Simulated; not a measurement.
# Germanium under biaxial strain, [001] free

How do the gap, the valleys and the masses of Germanium change in a film strained to its substrate, grown along [001]? The cell was relaxed beforehand at this level; its volume lies 0.7 % over that of the starting entry.

Main program and level: unnamed code; DFT r2SCAN, spin-orbit coupling, plane waves, PAW; PAW set soft_1.

Report form: the programs' logs are mostly left out.

## Step 1: Starting point

It takes space group Fd-3m (No. 227, cubic). The conventional cell has a = 5.671 Å, b = 5.671 Å, c = 5.671 Å, α = 90.00°, β = 90.00°, γ = 90.00°. Ge has 4 Ge at 2.46 Å nearest.

Structure file:

```cif
data_structure
_symmetry_space_group_name_H-M 'Fd-3m:1'
_symmetry_Int_Tables_number 227
_cell_length_a 5.6713
_cell_length_b 5.6713
_cell_length_c 5.6713
_cell_angle_alpha 90.000
_cell_angle_beta 90.000
_cell_angle_gamma 90.000
_cell_volume 182.41
loop_
_atom_site_label
_atom_site_type_symbol
_atom_site_symmetry_multiplicity
_atom_site_Wyckoff_symbol
_atom_site_fract_x
_atom_site_fract_y
_atom_site_fract_z
_atom_site_occupancy
Ge1 Ge 8 a 0.50000 0.00000 0.50000 1
```

## Step 2: Tight relaxation

The runs that follow take small differences, which need a base closer to rest than an ordinary relaxation gives.

input.yaml

```yaml
crystal:
  lattice:
    - [0.0, 2.8356555598, 2.8356555598]
    - [2.8356555598, 0.0, 2.8356555598]
    - [2.8356555598, 2.8356555598, 0.0]
  atoms:
    - { symbol: Ge, position: [0.5, 0.5, 0.5] }
    - { symbol: Ge, position: [0.75, 0.75, 0.75] }
kpoints:
  mp_grid: { grid: [8, 8, 8] }
hamiltonian:
  xc: r2scan
  pseudopotentials: { kind: paw_fr, paw: { folder: soft_1 } }
scf:
  occupations: { method: fixed }
output:
  forces: true
  stress: true
  eigenvalues: true
magnetization:
  noncollinear: true
  spin_orbit: true
relax:
  adjacent_minimum: "off"
  f_tol: 0.001
  max_steps: 60
  cell: { stress_tol: 0.01 }
```

Started as:

```
dft run input.yaml --threads 4 --pin off --max-ram 9216MiB --backend cpu --events-out ev --progress --plain --runs-dir out
```

It took 42 s on 4 threads of Intel Xeon at 2.50GHz (Skylake/Cascade Lake), shared host; peak memory 0.68 GiB; 70 s of CPU time.

Little changed from the start: no atom moved by 0.005 Å and no cell edge by 0.1 %.

Numbers from this step:

| Quantity | Value |
| --- | --- |
| free energy | -8600.3568 eV |
| pressure | 0.001873 GPa |
| energy per atom | -4300.1784 eV |
| volume per atom | 22.80 Å³/atom |
| VBM k | 0, 0, 0 |
| CBM k | 0, 0, 0 |
| gap on the ground-state mesh | 0.2814 eV |
| direct gap on the ground-state mesh | 0.2814 eV |

## Step 3: Cell, strain +0 %

A self-consistent run at this geometry gives its density, potential and energy.

The unstrained member of the series.

input.yaml, as its differences from that of step 2:

```diff
@@ -14,3 +14,3 @@
 scf:
-  occupations: { method: fixed }
+  occupations: { method: gaussian, width: 0.02 }
 output:
@@ -22,6 +22 @@
   spin_orbit: true
-relax:
-  adjacent_minimum: "off"
-  f_tol: 0.001
-  max_steps: 60
-  cell: { stress_tol: 0.01 }
```

Run time: 24 s. Hardware: 4 threads; peak memory 0.64 GiB.

The pressure is 0.00 GPa.

The run ends at a pressure of 0.00 GPa.

## Step 4: Band edges, strain +0 %

Central differences along 13 directions give the curvature at each extremum. Two step lengths are used, which the caption names.

input.yaml, the sections that differ from step 3:

```yaml
scf:
  occupations: { method: gaussian, width: 0.01 }
  n_extra_bands: 16
output:
  eigenvalues: true
  eigenstates:
    kpoints:
      - [0.0, 0.0, 0.0]
      - [0.0, 0.003610469, 0.003610469]
      - [0.003610469, 0.0, 0.003610469]
      - [0.003610469, 0.003610469, 0.0]
      - [0.002552987, 0.002552987, 0.005105974]
      - [-0.002552987, 0.002552987, 0.0]
      - [0.002552987, 0.005105974, 0.002552987]
      - [-0.002552987, 0.0, 0.002552987]
      [... 204 more points cut here ...]
checkpoint:
  read: start.run
  write: ck
  compress: false
  write_wavefunctions: false
  write_every: 100000
# crystal, kpoints, hamiltonian, magnetization: as in step 3
```

It took 71 s on 4 threads; peak memory 0.87 GiB; 3.1 min of CPU time.

Principal masses from central differences at 0.008 and 0.03 1/Å; none where several bands meet, where no mass tensor could be fitted or where the gap at the point is too small for a parabola. Band extrema:

```csv
band,point,k1,k2,k3,valleys in the zone,degeneracy,E - E_VBM (eV),direct gap there (eV),m1 (m_e),m2 (m_e),m3 (m_e),DOS mass of one valley (m_e),conductivity mass (m_e),non-parabolicity (1/eV)
conduction,Γ,0,0,0,1,2,0.2814,0.2814,0.0162,0.0162,0.0162,0.0162,0.0162,3
conduction,L,0,0,-0.5,4,2,0.3479,1.824,0.0793,0.0793,1.66,0.218,0.116,0.5
conduction,Γ-X,0,0.4017,0.4017,6,2,0.6955,3.809,0.185,0.185,0.907,0.315,0.252,-
valence,Γ,0,0,0,1,4,0,0.2814,-,-,-,-,-,-
```

The gap is 0.281 eV.

## Step 5: Cell, strain -0.5 %

The strain in the plane is imposed. The free axis is adjusted in a few runs until its stress vanishes, with the ions relaxed where symmetry leaves them free; the last run is shown.

The cell differs from the one that the last finished run ended in (c 4.010 → 3.990 Å, γ 60.0 → 59.7°; other edges change by under 0.2 %).

input.yaml, the sections that differ from step 4:

```yaml
crystal:
  lattice:
    - [0.0, 2.821477282, 2.8453310995]
    - [2.821477282, 0.0, 2.8453310995]
    - [2.821477282, 2.821477282, 0.0]
  atoms:
    - { symbol: Ge, position: [0.5, 0.5, 0.5] }
    - { symbol: Ge, position: [0.75, 0.75, 0.75] }
scf:
  occupations: { method: gaussian, width: 0.02 }
output:
  forces: true
  stress: true
  eigenvalues: true
# kpoints, hamiltonian, magnetization: as in step 4
# checkpoint: removed
```

The job ended after 31 s (4 threads; peak memory 0.7 GiB; 56 s of CPU time).

With a free strain of +0.34 %, built into this cell, the stress on the free axis is gone.

## Step 6: Band edges, strain -0.5 %

input.yaml, the sections that differ from step 5:

```yaml
scf:
  occupations: { method: gaussian, width: 0.01 }
  n_extra_bands: 16
output:
  eigenvalues: true
  eigenstates:
    kpoints:
      - [0.0, 0.0, 0.0]
      - [0.0, 0.003592416, 0.003592416]
      - [0.003592416, 0.0, 0.003592416]
      - [0.003622788, 0.003622788, 0.0]
      - [0.002540222, 0.002540222, 0.005080444]
      - [-0.002540222, 0.002540222, 0.0]
      - [0.002561698, 0.00510192, 0.002540222]
      - [-0.002561698, -2.1476e-05, 0.002540222]
      [... 257 more points cut here ...]
checkpoint:
  read: start.run
  write: ck
  compress: false
  write_wavefunctions: false
  write_every: 100000
# crystal, kpoints, hamiltonian, magnetization: as in step 5
```

Elapsed: 92 s, on 4 threads; peak memory 0.97 GiB.

Principal masses from central differences at 0.008 and 0.03 1/Å; none where several bands meet, where no mass tensor could be fitted or where the gap at the point is too small for a parabola; none for the valence maximum, since another band lies close below it and the curvature changes within a few kT or between the two step lengths. Band extrema:

```csv
band,point,k1,k2,k3,valleys in the zone,degeneracy,E - E_VBM (eV),direct gap there (eV),m1 (m_e),m2 (m_e),m3 (m_e),DOS mass of one valley (m_e),conductivity mass (m_e),non-parabolicity (1/eV)
conduction,Γ,0,0,0,1,2,0.3215,0.3215,0.0182,0.0182,0.0208,0.019,0.019,2.6
conduction,L,0,0.5,0,4,2,0.3452,1.847,0.0792,0.0806,1.66,0.22,0.117,0.51
conduction,Γ-X,0,0.4021,0.4021,4,2,0.6357,3.815,0.185,0.186,0.909,0.315,0.252,-
conduction,Γ-X,0.4033,0.4033,0,2,2,0.72,3.846,0.185,0.185,0.913,0.314,0.251,-
valence,Γ,0,0,0,1,2,0,0.3215,-,-,-,-,-,-
```

The gap is 0.322 eV, +40 meV against the first member of the series.

## Step 7: Cell, strain +0.5 %

The cell differs from the one that the last finished run ended in (c 3.990 → 4.030 Å, α 60.1 → 59.9°, β 60.1 → 59.9°, γ 59.7 → 60.3°; other edges change by under 0.2 %).

input.yaml, the sections that differ from step 6:

```yaml
crystal:
  lattice:
    - [0.0, 2.8498338376, 2.8259800201]
    - [2.8498338376, 0.0, 2.8259800201]
    - [2.8498338376, 2.8498338376, 0.0]
  atoms:
    - { symbol: Ge, position: [0.5, 0.5, 0.5] }
    - { symbol: Ge, position: [0.75, 0.75, 0.75] }
scf:
  occupations: { method: gaussian, width: 0.02 }
output:
  forces: true
  stress: true
  eigenvalues: true
# kpoints, hamiltonian, magnetization: as in step 6
# checkpoint: removed
```

Elapsed: 29 s, on 4 threads; peak memory 0.71 GiB; 55 s of CPU time.

With a free strain of -0.34 %, built into this cell, the stress on the free axis is gone.

## Step 8: Band edges, strain +0.5 %

input.yaml, the sections that differ from step 7:

```yaml
scf:
  occupations: { method: gaussian, width: 0.01 }
  n_extra_bands: 16
output:
  eigenvalues: true
  eigenstates:
    kpoints:
      - [0.0, 0.0, 0.0]
      - [0.0, 0.003628521, 0.003628521]
      - [0.003628521, 0.0, 0.003628521]
      - [0.00359815, 0.00359815, 0.0]
      - [0.002565752, 0.002565752, 0.005131504]
      - [-0.002565752, 0.002565752, 0.0]
      - [0.002544276, 0.005110028, 0.002565752]
      - [-0.002544276, 2.1476e-05, 0.002565752]
      [... 257 more points cut here ...]
checkpoint:
  read: start.run
  write: ck
  compress: false
  write_wavefunctions: false
  write_every: 100000
# crystal, kpoints, hamiltonian, magnetization: as in step 7
```

It took 84 s on 4 threads; peak memory 0.98 GiB.

Principal masses from central differences at 0.008 and 0.03 1/Å; none where several bands meet, where no mass tensor could be fitted or where the gap at the point is too small for a parabola; none for the valence maximum, since another band lies close below it and the curvature changes within a few kT or between the two step lengths. Band extrema:

```csv
band,point,k1,k2,k3,valleys in the zone,degeneracy,E - E_VBM (eV),direct gap there (eV),m1 (m_e),m2 (m_e),m3 (m_e),DOS mass of one valley (m_e),conductivity mass (m_e),non-parabolicity (1/eV)
conduction,Γ,0,0,0,1,2,0.1917,0.1917,0.0116,0.0141,0.0141,0.0132,0.0131,3.7
conduction,L,0,0.5,0,4,2,0.2991,1.782,0.078,0.0792,1.65,0.217,0.115,0.51
conduction,Γ-X,0,0.4027,0.4027,4,2,0.7062,3.805,0.185,0.186,0.911,0.316,0.253,-
conduction,Γ-X,0.4014,0.4014,0,2,2,0.6228,3.776,0.186,0.186,0.9,0.315,0.253,-
valence,Γ,0,0,0,1,2,0,0.1917,-,-,-,-,-,-
```

The gap is 0.192 eV, -90 meV against the first member of the series.

## Step 9: Cell, strain -1 %

The cell differs from the one that the last finished run ended in (a 4.013 → 4.004 Å, b 4.013 → 4.004 Å, c 4.030 → 3.970 Å, α 59.9 → 60.3°, β 59.9 → 60.3°, γ 60.3 → 59.4°).

input.yaml, the sections that differ from step 8:

```yaml
crystal:
  lattice:
    - [0.0, 2.8072990042, 2.8550066393]
    - [2.8072990042, 0.0, 2.8550066393]
    - [2.8072990042, 2.8072990042, 0.0]
  atoms:
    - { symbol: Ge, position: [0.5, 0.5, 0.5] }
    - { symbol: Ge, position: [0.75, 0.75, 0.75] }
scf:
  occupations: { method: gaussian, width: 0.02 }
output:
  forces: true
  stress: true
  eigenvalues: true
# kpoints, hamiltonian, magnetization: as in step 8
# checkpoint: removed
```

The job ended after 31 s (4 threads; peak memory 0.7 GiB).

With a free strain of +0.68 %, built into this cell, the stress on the free axis is gone.

## Step 10: Band edges, strain -1 %

input.yaml, the sections that differ from step 9:

```yaml
scf:
  occupations: { method: gaussian, width: 0.01 }
  n_extra_bands: 16
output:
  eigenvalues: true
  eigenstates:
    kpoints:
      - [0.0, 0.0, 0.0]
      - [0.0, 0.003574364, 0.003574364]
      - [0.003574364, 0.0, 0.003574364]
      - [0.003635107, 0.003635107, 0.0]
      - [0.002527457, 0.002527457, 0.005054914]
      - [-0.002527457, 0.002527457, 0.0]
      - [0.002570409, 0.005097866, 0.002527457]
      - [-0.002570409, -4.2952e-05, 0.002527457]
      [... 257 more points cut here ...]
checkpoint:
  read: start.run
  write: ck
  compress: false
  write_wavefunctions: false
  write_every: 100000
# crystal, kpoints, hamiltonian, magnetization: as in step 9
```

Wall time 87 s (4 threads); peak memory 0.96 GiB.

Principal masses from central differences at 0.008 and 0.03 1/Å; none where several bands meet, where no mass tensor could be fitted or where the gap at the point is too small for a parabola; none for the valence maximum, since another band lies close below it and the curvature changes within a few kT or between the two step lengths. Band extrema:

```csv
band,point,k1,k2,k3,valleys in the zone,degeneracy,E - E_VBM (eV),direct gap there (eV),m1 (m_e),m2 (m_e),m3 (m_e),DOS mass of one valley (m_e),conductivity mass (m_e),non-parabolicity (1/eV)
conduction,Γ,0,0,0,1,2,0.3603,0.3603,0.0201,0.0201,0.0252,0.0217,0.0216,2.3
conduction,L,0,0.5,0,4,2,0.339,1.853,0.0789,0.0822,1.65,0.22,0.118,0.5
conduction,Γ-X,0,0.4019,0.4019,4,2,0.575,3.818,0.184,0.186,0.899,0.313,0.252,-
conduction,Γ-X,0.4043,0.4043,0,2,2,0.7445,3.881,0.184,0.184,0.919,0.314,0.25,-
valence,Γ,0,0,0,1,2,0,0.3603,-,-,-,-,-,-
```

The gap is 0.339 eV, +58 meV against the first member of the series.

## Step 11: Cell, strain +1 %

The cell differs from the one that the last finished run ended in (a 4.004 → 4.017 Å, b 4.004 → 4.017 Å, c 3.970 → 4.050 Å, α 60.3 → 59.7°, β 60.3 → 59.7°, γ 59.4 → 60.6°).

input.yaml, the sections that differ from step 10:

```yaml
crystal:
  lattice:
    - [0.0, 2.8640121154, 2.8163044803]
    - [2.8640121154, 0.0, 2.8163044803]
    - [2.8640121154, 2.8640121154, 0.0]
  atoms:
    - { symbol: Ge, position: [0.5, 0.5, 0.5] }
    - { symbol: Ge, position: [0.75, 0.75, 0.75] }
scf:
  occupations: { method: gaussian, width: 0.02 }
output:
  forces: true
  stress: true
  eigenvalues: true
# kpoints, hamiltonian, magnetization: as in step 10
# checkpoint: removed
```

It took 28 s on 4 threads; peak memory 0.71 GiB; 54 s of CPU time.

With a free strain of -0.68 %, built into this cell, the stress on the free axis is gone.

## Step 12: Band edges, strain +1 %

input.yaml, the sections that differ from step 11:

```yaml
scf:
  occupations: { method: gaussian, width: 0.01 }
  n_extra_bands: 16
output:
  eigenvalues: true
  eigenstates:
    kpoints:
      - [0.0, 0.0, 0.0]
      - [0.0, 0.003646573, 0.003646573]
      - [0.003646573, 0.0, 0.003646573]
      - [0.00358583, 0.00358583, 0.0]
      - [0.002578517, 0.002578517, 0.005157034]
      - [-0.002578517, 0.002578517, 0.0]
      - [0.002535565, 0.005114082, 0.002578517]
      - [-0.002535565, 4.2952e-05, 0.002578517]
      [... 257 more points cut here ...]
checkpoint:
  read: start.run
  write: ck
  compress: false
  write_wavefunctions: false
  write_every: 100000
# crystal, kpoints, hamiltonian, magnetization: as in step 11
```

It took 85 s on 4 threads; peak memory 0.98 GiB; 4.6 min of CPU time.

Principal masses from central differences at 0.008 and 0.03 1/Å; none where several bands meet, where no mass tensor could be fitted or where the gap at the point is too small for a parabola; none for the valence maximum, since another band lies close below it and the curvature changes within a few kT or between the two step lengths. Band extrema:

```csv
band,point,k1,k2,k3,valleys in the zone,degeneracy,E - E_VBM (eV),direct gap there (eV),m1 (m_e),m2 (m_e),m3 (m_e),DOS mass of one valley (m_e),conductivity mass (m_e),non-parabolicity (1/eV)
conduction,Γ,0,0,0,1,2,0.0971,0.0971,-,-,-,-,-,-
conduction,L,0,0.5,0,4,2,0.2436,1.726,0.0768,0.0789,1.64,0.215,0.114,0.52
conduction,Γ-X,0,0.4031,0.4031,4,2,0.7121,3.798,0.185,0.187,0.915,0.316,0.253,-
conduction,Γ-X,0.4004,0.4004,0,2,2,0.5462,3.741,0.187,0.187,0.894,0.316,0.254,-
valence,Γ,0,0,0,1,2,0,0.0971,-,-,-,-,-,-
```

The gap is 0.097 eV, -184 meV against the first member of the series.

## Step 13: Cell, strain -1.5 %

The cell differs from the one that the last finished run ended in (a 4.017 → 4.001 Å, b 4.017 → 4.001 Å, c 4.050 → 3.950 Å, α 59.7 → 60.4°, β 59.7 → 60.4°, γ 60.6 → 59.2°).

input.yaml, the sections that differ from step 12:

```yaml
crystal:
  lattice:
    - [0.0, 2.7931207264, 2.864682179]
    - [2.7931207264, 0.0, 2.864682179]
    - [2.7931207264, 2.7931207264, 0.0]
  atoms:
    - { symbol: Ge, position: [0.5, 0.5, 0.5] }
    - { symbol: Ge, position: [0.75, 0.75, 0.75] }
scf:
  occupations: { method: gaussian, width: 0.02 }
output:
  forces: true
  stress: true
  eigenvalues: true
# kpoints, hamiltonian, magnetization: as in step 12
# checkpoint: removed
```

Elapsed: 24 s, on 4 threads; peak memory 0.7 GiB; 58 s of CPU time.

With a free strain of +1.02 %, built into this cell, the stress on the free axis is gone.

## Step 14: Band edges, strain -1.5 %

input.yaml, the sections that differ from step 13:

```yaml
scf:
  occupations: { method: gaussian, width: 0.01 }
  n_extra_bands: 16
output:
  eigenvalues: true
  eigenstates:
    kpoints:
      - [0.0, 0.0, 0.0]
      - [0.0, 0.003556312, 0.003556312]
      - [0.003556312, 0.0, 0.003556312]
      - [0.003647427, 0.003647427, 0.0]
      - [0.002514692, 0.002514692, 0.005029384]
      - [-0.002514692, 0.002514692, 0.0]
      - [0.00257912, 0.005093812, 0.002514692]
      - [-0.00257912, -6.4428e-05, 0.002514692]
      [... 257 more points cut here ...]
checkpoint:
  read: start.run
  write: ck
  compress: false
  write_wavefunctions: false
  write_every: 100000
# crystal, kpoints, hamiltonian, magnetization: as in step 13
```

It took 88 s on 4 threads; peak memory 0.96 GiB; 4.8 min of CPU time.

Principal masses from central differences at 0.008 and 0.03 1/Å; none where several bands meet, where no mass tensor could be fitted or where the gap at the point is too small for a parabola; none for the valence maximum, since another band lies close below it and the curvature changes within a few kT or between the two step lengths. Band extrema:

```csv
band,point,k1,k2,k3,valleys in the zone,degeneracy,E - E_VBM (eV),direct gap there (eV),m1 (m_e),m2 (m_e),m3 (m_e),DOS mass of one valley (m_e),conductivity mass (m_e),non-parabolicity (1/eV)
conduction,Γ,0,0,0,1,2,0.3976,0.3976,0.022,0.022,0.0295,0.0242,0.024,2.1
conduction,L,0,0.5,0,4,2,0.3291,1.847,0.0786,0.0838,1.65,0.221,0.119,0.49
conduction,Γ-X,0,0.4017,0.4017,4,2,0.5134,3.819,0.184,0.186,0.901,0.314,0.252,-
conduction,Γ-X,0.4052,0.4052,0,2,2,0.7691,3.916,0.183,0.183,0.926,0.314,0.249,-
valence,Γ,0,0,0,1,2,0,0.3976,-,-,-,-,-,-
```

The gap is 0.329 eV, +48 meV against the first member of the series.

## Step 15: Cell, strain +1.5 %

The cell differs from the one that the last finished run ended in (a 4.001 → 4.020 Å, b 4.001 → 4.020 Å, c 3.950 → 4.070 Å, α 60.4 → 59.6°, β 60.4 → 59.6°, γ 59.2 → 60.8°).

input.yaml, the sections that differ from step 14:

```yaml
crystal:
  lattice:
    - [0.0, 2.8781903932, 2.8066289406]
    - [2.8781903932, 0.0, 2.8066289406]
    - [2.8781903932, 2.8781903932, 0.0]
  atoms:
    - { symbol: Ge, position: [0.5, 0.5, 0.5] }
    - { symbol: Ge, position: [0.75, 0.75, 0.75] }
scf:
  occupations: { method: gaussian, width: 0.02 }
output:
  forces: true
  stress: true
  eigenvalues: true
# kpoints, hamiltonian, magnetization: as in step 14
# checkpoint: removed
```

Wall time 32 s (4 threads); peak memory 0.71 GiB; 65 s of CPU time.

With a free strain of -1.02 %, built into this cell, the stress on the free axis is gone.

(Part 1 of 2 ends here.)

[Launcher and loader lines and one remark on files are left out of these logs.]

[Logs are printed without paths, hosts, clocks, repeated set-up lines and the standing remarks that a program may print on its own settings, such as how far it seeks lower states.]

[Hosts, paths, dates, database ids (printed as entryN), source tags and the programs' standing remarks are cut or masked in the printed files.]
